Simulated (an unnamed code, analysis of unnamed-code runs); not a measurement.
# B2O3 (Cmc2_1), nudged elastic band: V_O hop (2.4 Å) (q = +2), part 2 of 3

How high is the barrier when O changes place in B2O3 (Cmc2_1)? The case: V_O hop (2.4 Å), charge +2, in a cell of 80 host atoms with 1 O taken out.

unnamed code; plane-wave PAW DFT, PBEsol; nudged elastic band between two relaxed defect structures at fixed charge in a uniform background.

So far: The structure; Relaxation of the start point, charge +2.

### Step 3. Relaxation of the end point, charge +2

Level of this step: plane-wave PAW DFT, PBEsol; relaxation of all atoms of a defect supercell at fixed charge in a uniform background (unnamed code).

The end point is relaxed in the same cell and settings, so that the two energies compare. Atoms more than 3.2 Å from the middle of the hop start where the first relaxation left them, the nearer ones on or close to their ideal places, with small random displacements.

Input file qp2_c80k1s.end/input.yaml:

```yaml
crystal:
  lattice:
    - [7.82613652, -4.62425029, 0.0]
    - [7.82613652, 4.62425029, 0.0]
    - [0.0, 0.0, 8.26881044]
  atoms:
    - { symbol: B, position: [0.00316275, 0.16197423, 0.2838455] }
    - { symbol: B, position: [0.49808271, 0.33805218, 0.02949387] }
[... 5 atom lines left out ...]
    - { symbol: O, position: [0.0395566, 0.16984879, 0.45930228] }
[... 3 atom lines left out ...]
    - { symbol: B, position: [0.49683725, 0.33802577, 0.5338455] }
[... 31 atom lines left out ...]
    - { symbol: B, position: [0.83802577, 0.49683725, 0.2838455] }
[... 2 atom lines left out ...]
    - { symbol: O, position: [0.9604434, 0.33015121, 0.20930228] }
[... 1 atom line left out ...]
    - { symbol: O, position: [0.622559, 0.377441, 0.500093] }
[... 2 atom lines left out ...]
    - { symbol: B, position: [0.99683725, 0.33802577, 0.5338455] }
[... 3 atom lines left out ...]
    - { symbol: O, position: [0.9604434, 0.33015121, 0.70930228] }
[... 3 atom lines left out ...]
    - { symbol: B, position: [0.50316275, 0.66197423, 0.2838455] }
[... 6 atom lines left out ...]
    - { symbol: O, position: [0.5395566, 0.66984879, 0.45930228] }
[... 1 atom line left out ...]
    - { symbol: O, position: [0.66984879, 0.5395566, 0.20930228] }
[... 2 atom lines left out ...]
    - { symbol: B, position: [0.66197423, 0.50316275, 0.5338455] }
[... 6 atom lines left out ...]
    - { symbol: O, position: [0.66984879, 0.5395566, 0.70930228] }
total_charge: 2
basis:
  ecutwfc: 420
  xc_grid: 2
hamiltonian:
  xc: pbesol
kpoints:
  mp_grid: { grid: [1, 1, 1], shift: [0.25, 0.25, 0.25] }
scf:
  occupations: { method: fixed }
  max_iter: 150
output:
  forces: true
relax:
  f_tol: 0.02
  max_steps: 70
  random_displacement: { amplitude: 0.01, seed: 1369 }
```

Run with:

```sh
$ dft run input.yaml --threads 4 --pin off --max-ram 14131MiB --backend cpu --events-out ev --progress --plain --runs-dir out
```

Numbers of over 12 decimals in the logs are rounded to 6 here.

Output:

```text
[...]
Crystal: 79 atoms, lattice volume = 598.497 Å³
Basis set: ecut = 420 eV, 11727 PW (Γ), exchange–correlation on 128×128×120 points (8 copies of the dense FFT grid, shifted against one another)
Bands: 267, of which v1, the nominal top of the filled ones, is band 188 counted from 1 (187 counted from 0)
Symmetry: 1 space group operations
k-points: 1
[...]
SCF iter   1: F=—  HF=-31327.447532 eV  |F-HF|=—  |Δ(HF+E_count)|=         —  Δρ=1.35e-2  dr2=3.76e0  ethr=1.77e-3  ⟨swp⟩=5.0  Hψ=870  notcnv=0  defer=76
[...]
SCF iter  10: F=-31326.445519 eV  HF=-31326.445519 eV  |F-HF|=3.14e-7  |Δ(HF+E_count)|=   4.15e-7  Δρ=1.93e-5  dr2=2.28e-6  ethr=2.66e-9  ⟨swp⟩=4.0  Hψ=653  notcnv=0
SCF 1 converged in 10 iterations: F = -31326.445519 eV  dr2 = 2.28e-6
[...]
--- Relaxed structure (8 steps of the walk, 8 accepted, 0 SCFs on fresh bases) ---
  F+E_penalty+E_count = -31331.58958570 eV   max|allowed force component| = 4.632e-3 eV/Å
  atoms:
    - { symbol: B, position: [0.005124, 0.162767, 0.284082] }
    - { symbol: B, position: [0.495447, 0.336186, 0.031634] }
[...]
- { symbol: O, position: [0.044197, 0.171297, 0.462150] }
[...]
- { symbol: B, position: [0.493172, 0.332349, 0.533269] }
[...]
- { symbol: B, position: [0.839319, 0.505856, 0.236956] }
[...]
- { symbol: O, position: [0.617530, 0.381376, 0.501643] }
[...]
- { symbol: B, position: [1.043641, 0.304096, 0.554509] }
    [... 3 atoms left out ...]
    - { symbol: O, position: [0.965162, 0.326572, 0.706663] }
    [... 10 atoms left out ...]
    - { symbol: O, position: [0.546342, 0.667097, 0.461115] }
    [... 1 atom left out ...]
    - { symbol: O, position: [0.673092, 0.535993, 0.205953] }
    [... 2 atoms left out ...]
    - { symbol: B, position: [0.607842, 0.522021, 0.557596] }
    [... 6 atoms left out ...]
    - { symbol: O, position: [0.668188, 0.540158, 0.710777] }
[key lines of the parts left out:]
SCF converged after 5 iterations
Free energy (F): -31331.589586 eV
Fermi energy:    5.610238 eV
```

Run time: 43 s. Hardware: 4 threads of Arm Neoverse V1, shared host; peak memory 1 GiB.

Step by step:

```tsv
step	energy less that of the first step (eV)	largest force component (eV/Å)
1	0.0000	4.5513
2	-2.7189	4.0492
3	-4.4303	4.7591
4	-5.0108	0.9752
5	-5.1105	0.4138
6	-5.1424	0.0594
7	-5.1437	0.0317
8	-5.1441	0.0046
```

The atoms that moved most (Å, from the sites as typed, ahead of the random displacement):

```tsv
atom	dx	dy	dz	length
B72	-0.275	0.338	0.197	0.478
B52	0.101	-0.373	0.171	0.423
B44	0.081	0.036	-0.388	0.398
O64	0.001	0.048	0.120	0.129
O16	-0.007	0.106	-0.066	0.125
B33	0.075	-0.049	-0.026	0.094
B32	0.024	-0.081	0.009	0.085
B12	-0.072	-0.009	-0.005	0.073
```

Neighbours of O49 at the end:

```tsv
atom	distance (Å)
B72	1.322
B12	1.425
O67	2.378
O48	2.380
O9	2.397
O17	2.426
O79	2.435
B4	2.879
B60	2.882
```

Numbers from this step:

```yaml
free_energy: -31331.5896 eV
r_m_s_move_of_the_farther_half_of_the_atoms: 0.03372 Å
largest_move_from_the_ideal_geometry_of_this_structure_a_common_shift_of_the_far_atoms_taken_out: 0.4769 Å
```

The relaxation gained 5.144 eV and ended with a largest force component of 0.0046 eV/Å. The end lies 0.903 eV above the start.

(Part 2 of 3 ends here.)

[Logs are printed without paths, hosts, clocks, repeated set-up lines and the standing remarks that a program may print on its own settings, such as how far it seeks lower states.]

[Hosts, paths, dates, database ids (printed as entryN), source tags and the programs' standing remarks are cut or masked in the printed files.]
